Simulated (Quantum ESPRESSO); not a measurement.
# Grüneisen parameters and expansion of KI (Fm-3m), part 3 of 8

Aim: how the vibrations of KI shift with volume, and the expansion that follows.

Experimental results on record:
- volume expansion coefficient 113.7 1e-6/K near room temperature (given in “Descriptors for thermal expansion in solids”, 2017, arXiv:1701.03966)

Quantum ESPRESSO 7.5; DFT LDA, scalar-relativistic, plane waves, GBRV ultrasoft pseudopotentials.

So far. Step 2 (Probe on a coarse mesh): The start is under -1.8 GPa at this level and looks like an insulator or semiconductor on this mesh. Step 3 (Relaxation): After the last step pw.x solved the final cell once more on a basis chosen for it, which moves the energy without moving the atoms.

**4. Ground state at this cell**

A tight ground state at this cell gives the energy and pressure of this member.

The input, scf.in:

```
&control
   calculation = 'scf'
   prefix = 'x'
   outdir = './tmp'
   pseudo_dir = './pseudo'
   tprnfor = .true.
   tstress = .true.
/
&system
   ibrav = 0
   nat = 2
   ntyp = 2
   ecutwfc = 40.0
   ecutrho = 240.0
   occupations = 'fixed'
   nbnd = 10
/
&electrons
   conv_thr = 1.0d-12
   mixing_beta = 0.7
   electron_maxstep = 100
/
ATOMIC_SPECIES
 K      39.0983  K.upf
 I     126.9045  I.upf
CELL_PARAMETERS angstrom
     0.000000000    3.391868785    3.391868785
     3.391868785    0.000000000    3.391868785
     3.391868785    3.391868785    0.000000000
ATOMIC_POSITIONS crystal
 K      0.000000000   0.000000000   0.000000000
 I      0.500000000   0.500000000   0.500000000
K_POINTS automatic
 8 8 8 0 0 0
```

Started as:

```
OMP_NUM_THREADS=1 mpirun -n 8 pw.x -nk 8 -in scf.in > scf.out
```

Log:

```text
[banner, memory and clock lines left out]
Program PWSCF v.7.5

     Message from routine setup:
     using ibrav=0 with symmetry is DISCOURAGED, use correct ibrav instead

     G-vector sticks info

     bravais-lattice index     =            0
     lattice parameter (alat)  =       9.0647  a.u.
     unit-cell volume          =     526.6762 (a.u.)^3
     number of atoms/cell      =            2
     number of atomic types    =            2
     number of electrons       =        16.00
     number of Kohn-Sham states=           10
     kinetic-energy cutoff     =      40.0000  Ry
     charge density cutoff     =     240.0000  Ry
     scf convergence threshold =      1.0E-12
     mixing beta               =       0.7000
     number of iterations used =            8  plain     mixing
     Exchange-correlation= SLA  PZ   NOGX NOGC
                           (   1   1   0   0   0   0   0)

     celldm(1)=   9.064689  celldm(2)=   0.000000  celldm(3)=   0.000000
     celldm(4)=   0.000000  celldm(5)=   0.000000  celldm(6)=   0.000000

     crystal axes: (cart. coord. in units of alat)
               a(1) = (   0.000000   0.707107   0.707107 )
               a(2) = (   0.707107   0.000000   0.707107 )
               a(3) = (   0.707107   0.707107   0.000000 )

     reciprocal axes: (cart. coord. in units 2 pi/alat)
               b(1) = ( -0.707107  0.707107  0.707107 )
               b(2) = (  0.707107 -0.707107  0.707107 )
               b(3) = (  0.707107  0.707107 -0.707107 )

     PseudoPot. # 1 for K  read from file:
     ./pseudo/K.upf
     Pseudo is Ultrasoft + core correction, Zval =  9.0
     Using radial grid of  841 points,  6 beta functions with:
                l(1) =   0
                l(2) =   0
                l(3) =   1
                l(4) =   1
                l(5) =   2
                l(6) =   2
     Q(r) pseudized with  6 coefficients,  rinner =    1.500   1.500   1.500
                                                       1.500   1.500

     PseudoPot. # 2 for I  read from file:
     ./pseudo/I.upf
     Pseudo is Ultrasoft + core correction, Zval =  7.0
     Using radial grid of  893 points,  6 beta functions with:
                l(1) =   0
                l(2) =   0
                l(3) =   1
                l(4) =   1
                l(5) =   2
                l(6) =   2
     Q(r) pseudized with  8 coefficients,  rinner =    1.500   1.500   1.500
                                                       1.500   1.500

     atomic species   valence    mass     pseudopotential
     K                 9.00    39.09830     K ( 1.00)
     I                 7.00   126.90450     I ( 1.00)

     48 Sym. Ops., with inversion, found

   Cartesian axes

     site n.     atom                  positions (alat units)
         1        K      tau(   1) = (   0.0000000   0.0000000   0.0000000  )
         2        I      tau(   2) = (   0.7071068   0.7071068   0.7071068  )

     number of k points=    29
                       cart. coord. in units 2pi/alat
        k(    1) = (   0.0000000   0.0000000   0.0000000), wk =   0.0039062
        k(    2) = (   0.0883883   0.0883883  -0.0883883), wk =   0.0312500
        k(    3) = (   0.1767767   0.1767767  -0.1767767), wk =   0.0312500
        k(    4) = (   0.2651650   0.2651650  -0.2651650), wk =   0.0312500
        k(    5) = (  -0.3535534  -0.3535534   0.3535534), wk =   0.0156250
        k(    6) = (   0.1767767   0.0000000   0.0000000), wk =   0.0234375
        k(    7) = (   0.2651650   0.0883883  -0.0883883), wk =   0.0937500
        k(    8) = (   0.3535534   0.1767767  -0.1767767), wk =   0.0937500
        k(    9) = (  -0.2651650  -0.4419417   0.4419417), wk =   0.0937500
        k(   10) = (  -0.1767767  -0.3535534   0.3535534), wk =   0.0937500
        k(   11) = (  -0.0883883  -0.2651650   0.2651650), wk =   0.0937500
        k(   12) = (   0.0000000  -0.1767767   0.1767767), wk =   0.0468750
        k(   13) = (   0.3535534   0.0000000   0.0000000), wk =   0.0234375
        k(   14) = (   0.4419417   0.0883883  -0.0883883), wk =   0.0937500
        k(   15) = (  -0.1767767  -0.5303301   0.5303301), wk =   0.0937500
        k(   16) = (  -0.0883883  -0.4419417   0.4419417), wk =   0.0937500
[...]
k(   22) = (   0.3535534   0.1767767   0.0000000), wk =   0.0937500
        k(   23) = (  -0.2651650  -0.4419417   0.6187184), wk =   0.1875000
        k(   24) = (  -0.1767767  -0.3535534   0.5303301), wk =   0.0937500
        k(   25) = (  -0.1767767  -0.5303301   0.7071068), wk =   0.0937500
        k(   26) = (  -0.0883883  -0.4419417   0.6187184), wk =   0.1875000
        k(   27) = (   0.0000000  -0.3535534   0.5303301), wk =   0.0937500
        k(   28) = (  -0.7071068   0.1767767  -0.0000000), wk =   0.0468750
        k(   29) = (  -0.7071068   0.3535534   0.0000000), wk =   0.0234375

     Dense  grid:    33079 G-vectors     FFT dimensions: (  45,  45,  45)

     Smooth grid:    18053 G-vectors     FFT dimensions: (  40,  40,  40)

     Check: negative core charge=   -0.000002

     Initial potential from superposition of free atoms

     starting charge      15.4971, renormalised to      16.0000
     Starting wfcs are   12 randomized atomic wfcs

     per-process dynamical memory:    35.3 Mb

     Self-consistent Calculation

     iteration #  1     ecut=    40.00 Ry     beta= 0.70
     Davidson diagonalization with overlap
     ethr =  1.00E-02,  avg # of iterations =  4.9

     Threshold (ethr) on eigenvalues was too large:
     Diagonalizing with lowered threshold

     Davidson diagonalization with overlap
     ethr =  5.60E-04,  avg # of iterations =  4.0

     total energy              =    -121.84481873 Ry
     estimated scf accuracy    <       0.08268290 Ry

     iteration #  2     ecut=    40.00 Ry     beta= 0.70
     Davidson diagonalization with overlap
     ethr =  5.17E-04,  avg # of iterations =  3.1

     total energy              =    -121.87149592 Ry
     estimated scf accuracy    <       0.00712362 Ry

     iteration #  3     ecut=    40.00 Ry     beta= 0.70
     Davidson diagonalization with overlap
     ethr =  4.45E-05,  avg # of iterations =  9.3

     total energy              =    -121.87395795 Ry
     estimated scf accuracy    <       0.00067519 Ry

     iteration #  4     ecut=    40.00 Ry     beta= 0.70
     Davidson diagonalization with overlap
     ethr =  4.22E-06,  avg # of iterations =  7.2

     total energy              =    -121.87437240 Ry
     estimated scf accuracy    <       0.00023467 Ry

     iteration #  5     ecut=    40.00 Ry     beta= 0.70
     Davidson diagonalization with overlap
[...]
iteration # 15     ecut=    40.00 Ry     beta= 0.70
     Davidson diagonalization with overlap
     ethr =  1.94E-12,  avg # of iterations =  8.3

     total energy              =    -121.87441162 Ry
     estimated scf accuracy    <          4.3E-10 Ry

     iteration # 16     ecut=    40.00 Ry     beta= 0.70
[...]
total energy              =    -121.87441161 Ry
     estimated scf accuracy    <          1.6E-09 Ry

[...]
total energy              =    -121.87441162 Ry
[...]
iteration # 26     ecut=    40.00 Ry     beta= 0.70
     Davidson diagonalization with overlap
     ethr =  3.54E-13,  avg # of iterations =  2.0

     total energy              =    -121.87441162 Ry
     estimated scf accuracy    <          1.2E-09 Ry

     iteration # 27     ecut=    40.00 Ry     beta= 0.70
     Davidson diagonalization with overlap
     ethr =  3.54E-13,  avg # of iterations =  1.0

     total energy              =    -121.87441161 Ry
     estimated scf accuracy    <          1.2E-09 Ry

     iteration # 28     ecut=    40.00 Ry     beta= 0.70
     Davidson diagonalization with overlap
     ethr =  3.54E-13,  avg # of iterations =  4.0

     total energy              =    -121.87441161 Ry
     estimated scf accuracy    <          5.5E-10 Ry

     iteration # 29     ecut=    40.00 Ry     beta= 0.70
     Davidson diagonalization with overlap
     ethr =  3.54E-13,  avg # of iterations =  5.9

     total energy              =    -121.87441161 Ry
     estimated scf accuracy    <          3.6E-10 Ry

     iteration # 30     ecut=    40.00 Ry     beta= 0.70
     Davidson diagonalization with overlap
     ethr =  3.54E-13,  avg # of iterations =  2.7

     total energy              =    -121.87441161 Ry
     estimated scf accuracy    <          1.3E-10 Ry

     iteration # 31     ecut=    40.00 Ry     beta= 0.70
     Davidson diagonalization with overlap
     ethr =  3.54E-13,  avg # of iterations =  4.0

     total energy              =    -121.87441161 Ry
     estimated scf accuracy    <          1.6E-12 Ry

     iteration # 32     ecut=    40.00 Ry     beta= 0.70
     Davidson diagonalization with overlap
     ethr =  1.00E-13,  avg # of iterations =  2.0

     total energy              =    -121.87441161 Ry
     estimated scf accuracy    <          2.8E-12 Ry

     iteration # 33     ecut=    40.00 Ry     beta= 0.70
     Davidson diagonalization with overlap
     ethr =  1.00E-13,  avg # of iterations =  1.0

     End of self-consistent calculation

          k = 0.0000 0.0000 0.0000 (  2229 PWs)   bands (ev):

   -26.0100  -9.7057  -9.7057  -9.7057  -8.8230   2.0010   2.0010   2.0010
     5.9051   8.2214

          k = 0.0884 0.0884-0.0884 (  2217 PWs)   bands (ev):

   -26.0093  -9.7755  -9.7059  -9.7059  -8.7261   1.6570   1.9234   1.9234
     6.3546   8.1591

          k = 0.1768 0.1768-0.1768 (  2238 PWs)   bands (ev):

   -26.0077  -9.9072  -9.7073  -9.7073  -8.5282   1.0093   1.7488   1.7488
     7.0422   8.4840

          k = 0.2652 0.2652-0.2652 (  2241 PWs)   bands (ev):

   -26.0061 -10.0094  -9.7085  -9.7085  -8.3560   0.4945   1.5892   1.5892
     7.2949   9.4054

          k =-0.3536-0.3536 0.3536 (  2252 PWs)   bands (ev):

   -26.0054 -10.0470  -9.7089  -9.7089  -8.2891   0.3044   1.5268   1.5268
     7.3729   9.7683

          k = 0.1768 0.0000 0.0000 (  2225 PWs)   bands (ev):

   -26.0091  -9.7798  -9.7104  -9.7104  -8.7085   1.5626   1.9149   1.9149
     6.4636   7.8006

          k = 0.2652 0.0884-0.0884 (  2237 PWs)   bands (ev):

   -26.0078  -9.8665  -9.7146  -9.7115  -8.5752   1.1185   1.7565   1.7887
     7.0797   7.7000

          k = 0.3536 0.1768-0.1768 (  2255 PWs)   bands (ev):

   -26.0062  -9.9601  -9.7160  -9.7139  -8.4222   0.6696   1.5511   1.6307
     7.3715   8.4811

          k =-0.2652-0.4419 0.4419 (  2254 PWs)   bands (ev):

   -26.0052 -10.0116  -9.7188  -9.7136  -8.3307   0.4216   1.4355   1.5299
     7.5536   9.1608

          k =-0.1768-0.3536 0.3536 (  2245 PWs)   bands (ev):

   -26.0054 -10.0043  -9.7229  -9.7090  -8.3432   0.4680   1.4610   1.5353
     7.5904   9.1831

          k =-0.0884-0.2652 0.2652 (  2240 PWs)   bands (ev):

   -26.0067  -9.9413  -9.7227  -9.7052  -8.4544   0.7949   1.6136   1.6455
     7.4512   8.3938

          k = 0.0000-0.1768 0.1768 (  2239 PWs)   bands (ev):

   -26.0084  -9.8477  -9.7159  -9.7039  -8.6121   1.2769   1.8066   1.8147
     6.9018   7.9892

          k = 0.3536 0.0000 0.0000 (  2269 PWs)   bands (ev):

   -26.0070  -9.8551  -9.7231  -9.7231  -8.5676   0.9730   1.7396   1.7396
     7.1174   7.3586

          k = 0.4419 0.0884-0.0884 (  2248 PWs)   bands (ev):

   -26.0056  -9.8830  -9.7285  -9.7268  -8.5110   0.7839   1.5555   1.6348
     7.0536   7.9366

          k =-0.1768-0.5303 0.5303 (  2257 PWs)   bands (ev):

   -26.0047  -9.9189  -9.7413  -9.7247  -8.4390   0.6863   1.2935   1.5376
[...]
k =-0.0884-0.4419 0.4419 (  2255 PWs)   bands (ev):

   -26.0046  -9.9438  -9.7514  -9.7175  -8.3925   0.6570   1.1950   1.5008
[...]
k = 0.0000-0.3536 0.3536 (  2269 PWs)   bands (ev):

[...]
k = 0.5303-0.0000 0.0000 (  2249 PWs)   bands (ev):

[...]
k =-0.0884-0.6187 0.6187 (  2254 PWs)   bands (ev):

[...]
k = 0.0000-0.5303 0.5303 (  2257 PWs)   bands (ev):

[...]
k =-0.7071 0.0000 0.0000 (  2272 PWs)   bands (ev):

[...]
k = 0.3536 0.1768 0.0000 (  2247 PWs)   bands (ev):

   -26.0065  -9.9081  -9.7288  -9.7120  -8.4905   0.8481   1.6118   1.6424
     7.5511   7.7092

          k =-0.2652-0.4419 0.6187 (  2254 PWs)   bands (ev):

   -26.0052  -9.9461  -9.7370  -9.7170  -8.4106   0.6509   1.3897   1.5229
     7.7161   8.5690

          k =-0.1768-0.3536 0.5303 (  2250 PWs)   bands (ev):

   -26.0047  -9.9608  -9.7376  -9.7214  -8.3786   0.5821   1.2897   1.4770
     7.9118   8.6985

          k =-0.1768-0.5303 0.7071 (  2236 PWs)   bands (ev):

   -26.0047  -9.8697  -9.7416  -9.7349  -8.5016   0.7652   1.4493   1.4756
     7.1262   8.2980

          k =-0.0884-0.4419 0.6187 (  2246 PWs)   bands (ev):

   -26.0041  -9.8712  -9.7600  -9.7394  -8.4662   0.8514   1.1654   1.4108
     7.6052   8.8121

          k = 0.0000-0.3536 0.5303 (  2256 PWs)   bands (ev):

   -26.0043  -9.9054  -9.7594  -9.7286  -8.4279   0.7892   1.1575   1.4284
     8.2702   8.3688

          k =-0.7071 0.1768-0.0000 (  2240 PWs)   bands (ev):

   -26.0039  -9.7894  -9.7840  -9.7471  -8.5463   0.8500   1.3715   1.3910
     6.9740   8.2291

          k =-0.7071 0.3536 0.0000 (  2244 PWs)   bands (ev):

   -26.0039  -9.8342  -9.7655  -9.7655  -8.4770   1.0857   1.0857   1.2061
     8.2787   8.2787

     highest occupied, lowest unoccupied level (ev):     2.0010    5.9051

!    total energy              =    -121.87441161 Ry
     estimated scf accuracy    <          4.6E-13 Ry

     The total energy is the sum of the following terms:
     one-electron contribution =     -26.28702832 Ry
     hartree contribution      =      18.03592057 Ry
     xc contribution           =     -56.41796947 Ry
     ewald contribution        =     -57.20533440 Ry

     convergence has been achieved in  33 iterations

     Forces acting on atoms (cartesian axes, Ry/au):

     atom    1 type  1   force =     0.00000000    0.00000000   -0.00000000
     atom    2 type  2   force =    -0.00000000   -0.00000000    0.00000000

     Total force =     0.000000     Total SCF correction =     0.000000

     Computing stress (Cartesian axis) and pressure

          total   stress  (Ry/bohr**3)                   (kbar)     P=       -2.93
  -0.00001994  -0.00000000  -0.00000000           -2.93       -0.00       -0.00
  -0.00000000  -0.00001994  -0.00000000           -0.00       -2.93       -0.00
  -0.00000000  -0.00000000  -0.00001994           -0.00       -0.00       -2.93

     XML data file, charge density, pseudopotentials, collected wavefunctions
```

It took 19 s on 8 MPI ranks of Arm Neoverse N1, shared host; 2.5 min of CPU time.

Numbers from this step:

```
pressure : -0.2930 GPa
```

On a basis chosen for the relaxed cell the pressure is -0.29 GPa; this rest, from the change of basis and mesh, shifts the reference volume slightly, and the fit over volumes finds the true minimum.

(Continued in part 4 of 8.)

[Logs are printed without paths, hosts, clocks, repeated set-up lines and the standing remarks that a program may print on its own settings, such as how far it seeks lower states.]

[Hosts, paths, dates, database ids (printed as entryN), source tags and the programs' standing remarks are cut or masked in the printed files.]

[A step with changed settings may run another functional than the one named; its input shows which.]

[Pressures of single members of a volume series are the stress at the run's cutoff; with an incomplete basis they can lie off −dE/dV of the same runs, and they are not shown converged.]
